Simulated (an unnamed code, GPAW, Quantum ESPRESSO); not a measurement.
# Bands by layer and vacuum level of monolayer TlBr, part 4 of 9

How far below the vacuum do the levels of monolayer TlBr lie, and where along the normal do they sit? Spin–orbit coupling is left out of the bands unless a step names it.

unnamed code, Quantum ESPRESSO 7.5 and GPAW 26.7.0; DFT, LDA, plane-wave PAW, default files, scalar-relativistic (the session's first sound run).

So far, gap on the k-mesh (eV): step 2 (the crystal that the slab is cut from) 2.20.

### Step 4. Layer-resolved bands, DOS and potential (continued)

Regions along c: top from 10.0 to 15.0 Å, middle from 8.2 to 10.0 Å. The middle region lies between layers and holds no atom.

States with weight above 0.08 nearest the zero at X of the zone, within the window kept, -5.4 to 5.5 eV (levels that the program groups as degenerate share a row):

```
E (eV)  weight, total  weight, top  weight, middle
 -5.34           2.00         0.84            0.44
 -1.64           2.00         0.66            0.76
 -1.22           2.00         0.81            0.57
  0.00           2.00         0.83            0.48
  3.00           2.00         0.88            0.32
  4.60           2.00         0.86            0.38
  4.95           2.00         0.89            0.32
```

States with weight above 0.08 nearest the zero at Γ of the zone, within the window kept, -5.4 to 5.5 eV (levels that the program groups as degenerate share a row):

```
E (eV)  weight, total  weight, top  weight, middle
 -4.72           1.00         0.40            0.25
 -3.74           1.00         0.45            0.14
 -2.59           1.00         0.32            0.39
 -2.20           1.00         0.40            0.30
 -2.16           1.00         0.40            0.30
 -1.44           1.00         0.43            0.22
 -1.41           1.00         0.43            0.23
 -0.13           1.00         0.36            0.31
  2.92           1.00         0.43            0.18
  4.21           1.00         0.41            0.14
```

States with weight above 0.08 nearest the zero at Y of the zone, within the window kept, -5.4 to 5.5 eV (levels that the program groups as degenerate share a row):

```
E (eV)  weight, total  weight, top  weight, middle
 -5.32           2.00         0.84            0.45
 -1.63           2.00         0.66            0.76
 -1.24           2.00         0.81            0.57
 -0.01           2.00         0.83            0.48
  2.96           2.00         0.89            0.32
  4.61           2.00         0.86            0.38
  4.90           2.00         0.89            0.32
```

States with weight above 0.08 nearest the zero at S of the zone, within the window kept, -5.4 to 5.5 eV (levels that the program groups as degenerate share a row):

```
E (eV)  weight, total  weight, top  weight, middle
 -4.02           2.00         0.83            0.44
 -3.36           2.00         0.78            0.61
 -2.32           2.00         0.89            0.38
 -1.21           2.00         0.70            0.65
  4.89           2.00         0.83            0.46
  5.16           2.00         0.89            0.32
  5.36           2.00         0.89            0.28
```

The largest force component on a free atom is 0.055 eV/Å, a little over the usual target of 0.03 eV/Å.

### Step 5. With PBEsol

This step: DFT, PBEsol, plane-wave PAW, default files, scalar-relativistic (unnamed code).

The run is repeated with PBEsol on the same cell, to see how much the levels hang on the functional.

Input file input.yaml:

```yaml
crystal:
  lattice:
    - [4.3670865078, 0.0, 0.0]
    - [0.0, 4.3407141736, 0.0]
    - [0.0, 0.0, 18.4579486]
  atoms:
    - { symbol: Tl, position: [0.25, 0.0, 0.5971911391] }
    - { symbol: Br, position: [0.75, 0.5, 0.5646653521] }
    - { symbol: Br, position: [0.25, 0.0, 0.4353346479] }
    - { symbol: Tl, position: [0.75, 0.5, 0.4028088609] }
kpoints:
  mp_grid: { grid: [6, 6, 1] }
scf:
  occupations: { method: fermi_dirac, width: 0.02 }
  n_extra_bands: 9
hamiltonian:
  xc: pbesol
  pseudopotentials: { kind: paw }
output:
  forces: true
  write_potential: true
  volumetric_format: []
  eigenstates:
    kpoints:
      - [0.5, 0.0, 0.0]
      - [0.45833333, 0.0, 0.0]
      - [0.41666667, 0.0, 0.0]
      - [0.375, 0.0, 0.0]
      - [0.33333333, 0.0, 0.0]
      - [0.29166667, 0.0, 0.0]
      # [... 40 more points ...]
      - [0.5, 0.08333333, 0.0]
      - [0.5, 0.04166667, 0.0]
    e_range: [-8.0, 6.0]
    unfold:
      supercell_matrix: [[1, 0, 0], [0, 1, 0], [0, 0, 1]]
      layers: { axis: 3, edges: [0.1861, 0.44293, 0.540021, 0.540121, 0.8139] }
```

Run with:

```bash
$ dft run input.yaml --threads 8 --pin off --max-ram 14336MiB --backend cpu --events-out ev --progress --plain --runs-dir out
```

Numbers of over 12 decimals in the logs are rounded to 6 here.

The program printed:

```text
[...]
Crystal: 4 atoms, lattice volume = 349.894 Å³
Basis set: ecut = 420 eV, 6857 PW (Γ), exchange–correlation on 60×60×250 points (8 copies of the dense FFT grid, shifted against one another)
Bands: 29, of which v1, the nominal top of the filled ones, is band 20 counted from 1 (19 counted from 0)
Symmetry: 8 space group operations
[...]
k-points: 16 of 36
[...]
SCF iter   1: F=—  HF=-28067.110108 eV  |F-HF|=—  |Δ(HF+E_count)|=         —  Δρ=1.70e-3  dr2=1.94e-2  ethr=1.77e-3  ⟨swp⟩=7.9  Hψ=2479  notcnv=0  defer=1
[...]
SCF iter   7: F=-28067.106371 eV  HF=-28067.106371 eV  |F-HF|=2.19e-9  |Δ(HF+E_count)|=   3.15e-7  Δρ=6.65e-7  dr2=2.00e-9  ethr=1.63e-10  ⟨swp⟩=11.7  Hψ=3451  notcnv=0
SCF 1 converged in 7 iterations: F = -28067.106371 eV  dr2 = 2.00e-9
[...]
SCF converged after 7 iterations
an eigenvalue changed by more than its tolerance at an iteration that met the thresholds in force, so the SCF went on 1 time: the last check found none over its tolerance
Free energy (F): -28067.106371 eV
[...]
Internal energy: -28067.106371 eV  (E = F + TS)
E sigma→0 (E₀):  -28067.106371 eV
Fermi energy:    0.013298 eV
[...]
--- Forces (eV/Å), atoms counted from 1 ---
  atom   1  Tl    -0.00000000     0.00000000     0.23858420
  atom   2  Br     0.00000000     0.00000000     0.11665450
  atom   3  Br     0.00000000    -0.00000000    -0.11665450
  atom   4  Tl    -0.00000000    -0.00000000    -0.23858420
  max |Σ_I F_I| component: 2.78e-17 eV/Å
--- Band table (eV; the first three rows and the last of 16) ---
  k-point 0: bands = [... 16 lower, -3.6830, -2.9623, -2.9327, -1.6347, 1.4869, 2.6949, 3.8942, 4.2607, ... 5 higher]
  k-point 1: bands = [... 16 lower, -3.4339, -2.8620, -2.3882, -1.6889, 1.7084, 2.7468, 3.4672, 4.1254, ... 5 higher]
  k-point 2: bands = [... 16 lower, -3.0321, -2.6965, -1.7695, -1.6010, 1.7624, 2.2831, 2.7090, 3.3879, ... 5 higher]
  k-point 15: bands = [... 16 lower, -3.8323, -3.8323, -2.7128, -2.7128, 3.4565, 3.4565, 3.7476, 3.7476, ... 5 higher]
```

Run time: 7.9 s. Hardware: 8 threads of Arm Neoverse N1, shared host; peak memory 0.88 GiB; 58 s of CPU time.

This step gave:

| Quantity | Value |
| --- | --- |
| free energy | -28067.1064 eV |
| Fermi energy | 0.01330 eV |
| gap on the k-mesh | 2.967 eV |
| ionisation potential, upper face | 5.040 eV |
| upper vacuum level less the lowest empty level (Kohn–Sham affinity) | 2.177 eV |
| ionisation potential, lower face | 5.040 eV |
| gap on the path | 2.863 eV |

A(k,E), total over k along the path and E. Zero: valence-band maximum.

Ten even steps from '_' (0.05 eV⁻¹) to '@' (5.59 eV⁻¹), each cell a mean:
```
--==----------::::--------==------....--++##@@##++::....==--
**==--==--..______..::==--==****--====----++====::--==--==**
..::--..::::::::::::::..::::....::::..==--____..==--..::::..
__::--==::__________..==--::..__..--==..__________::==::..__
==--::....::::::::::::..::::======::__________________::====
____________________________....____________________________
____________________________________________________________
____________________________________________________________
____________________________________________________________
....________________________....__________________________..
======--::::::::::::::--==========..__________________--====
......::--..______..::::..........----____________..==::....
++==----------::----------==++==----==++==========++----==++
++++++++==----------==++++++++++**++==++--....::======++**++
__..::----++++++++++==--::..____..--==..--======::::==::..__
________....::::::::..______________..==--....::==--..______
______________..________________________::==++==..__________
__________..::::::::____________________..--==::____________
______..::..........::..______________::==::..--==..________
..::::::::::......::::::--::....::--==::________..--==--....
----::..______________....::------..__________________::----
____________________________________________________________
```
Columns: k along the path (Å⁻¹) from 0 to 2.89; rows upwards: E (eV) from -6.21 to 5.47.

Peaks of A(k,E) at the labelled points: for each region the eleven nearest the zero at most, each over 6 % of that point's highest, and the highest may be left out; weight and spread sum the levels within three half widths or 0.3 eV, so near peaks share levels. Peaks of the spectral function, the first 40 of 87 rows:

```
point  weight on  E (eV)  A (1/eV)  weight near the peak  rms spread of levels (eV)
    X      total   -5.31     4.258                     2                          0
    X      total   -1.67     4.826                     4                        0.2
    X      total   -1.29      4.84                     4                        0.2
    X      total   -0.01     4.354                     2                          0
    X      total    3.07     4.333                     2                          0
    X      total    4.65     4.992                     4                      0.175
    X      total    4.99     4.988                     4                      0.175
    X        top   -5.31     1.786                 0.839                          0
    X        top   -1.67     1.631                 1.469                      0.199
    X        top   -1.29     1.923                 1.469                      0.199
    X        top   -0.01      1.81                 0.833                          0
    X        top    3.07     1.912                 0.883                          0
    X        top    4.65     2.158                 1.751                      0.175
    X        top    4.99     2.204                 1.751                      0.175
    X     middle   -5.31     0.957                 0.449                          0
    X     middle   -1.67     1.771                 1.329                      0.198
    X     middle   -1.29     1.428                 1.329                      0.198
    X     middle   -0.01     1.043                 0.476                          0
    X     middle    3.07     0.696                  0.32                          0
    X     middle    4.65      0.92                 0.699                      0.174
    X     middle    4.99     0.817                 0.699                      0.174
    Γ      total   -4.67     2.204                     1                          0
    Γ      total   -3.67     2.282                     1                          0
    Γ      total   -2.61     2.819                     3                      0.186
    Γ      total   -2.23     4.655                     3                      0.186
    Γ      total   -1.47     4.451                     2                      0.015
    Γ      total   -0.15     2.222                     1                          0
    Γ      total    2.97       2.2                     1                          0
    Γ      total    4.17     2.258                     1                          0
    Γ      total    5.39      2.66                     2                      0.183
    Γ        top   -4.67     0.878                 0.397                          0
    Γ        top   -3.67     1.017                 0.451                          0
    Γ        top   -2.61     0.959                  1.11                      0.179
    Γ        top   -2.23     1.826                  1.11                      0.179
    Γ        top   -1.47     1.916                 0.867                      0.015
    Γ        top   -0.15     0.817                 0.366                          0
    Γ        top    2.97     0.936                 0.428                          0
    Γ        top    4.17     0.873                 0.392                          0
    Γ        top    5.39      0.38                 0.326                       0.17
    Γ     middle   -4.67     0.557                 0.254                          0
```

From the valence-band maximum. Table of planar mean, electrostatic potential by z:

z (Å), planar mean, electrostatic potential (eV) and a bar from the least value:
```
      0.0        5.0 ##############################
      0.5        5.0 ##############################
      1.0        5.0 ##############################
      1.5        5.0 ##############################
      2.0        5.0 ##############################
      2.5        5.0 ##############################
      3.0        5.0 ##############################
      3.5        5.0 ##############################
      4.0        5.0 ##############################
      4.5        5.0 ##############################
      5.0        5.0 ##############################
      5.5        4.9 ##############################
      6.0        4.5 #############################
      6.5        2.7 #########################
      7.0       -2.5 ###############
      7.5       -8.2 ###
      8.0       -9.3 #
      8.5       -2.1 ###############
      9.0        3.9 ############################
      9.5        3.6 ###########################
     10.0       -2.8 ##############
     10.5       -9.7 
     11.0       -7.6 ####
     11.5       -2.1 ###############
     12.0        3.0 ##########################
     12.5        4.6 #############################
     13.0        4.9 ##############################
     13.5        5.0 ##############################
     14.0        5.0 ##############################
     14.5        5.0 ##############################
     15.0        5.0 ##############################
     15.5        5.0 ##############################
     16.0        5.0 ##############################
     16.5        5.0 ##############################
     17.0        5.0 ##############################
     17.5        5.0 ##############################
     18.0        5.0 ##############################
```

Levels are drawn here with a half width of 0.15 eV, so heights of A(k,E) don't compare between steps with other widths.

Side by side:

```
                                                                quantity  this run  base run  difference
                                   ionisation potential, upper face (eV)    5.0403    5.2780      -0.238
upper vacuum level less the lowest empty level (Kohn–Sham affinity) (eV)    2.1773    2.4910      -0.314
                                                    gap on the path (eV)     2.863     2.787      0.0760
                                                  gap on the k-mesh (eV)    2.9674    2.9177      0.0497
```

The two runs differ clearly in the upper vacuum level less the lowest empty level (Kohn–Sham affinity): 2.18 eV against 2.49 eV.

(Continued in part 5 of 9.)

[Logs are printed without paths, hosts, clocks, repeated set-up lines and the standing remarks that a program may print on its own settings, such as how far it seeks lower states.]

[Hosts, paths, dates, database ids (printed as entryN), source tags and the programs' standing remarks are cut or masked in the printed files.]

[Maps of the electrostatic potential energy from the unnamed code leave out the sawtooth potential of an applied field or a dipole correction, so their vacuum need not be flat; work functions include it.]
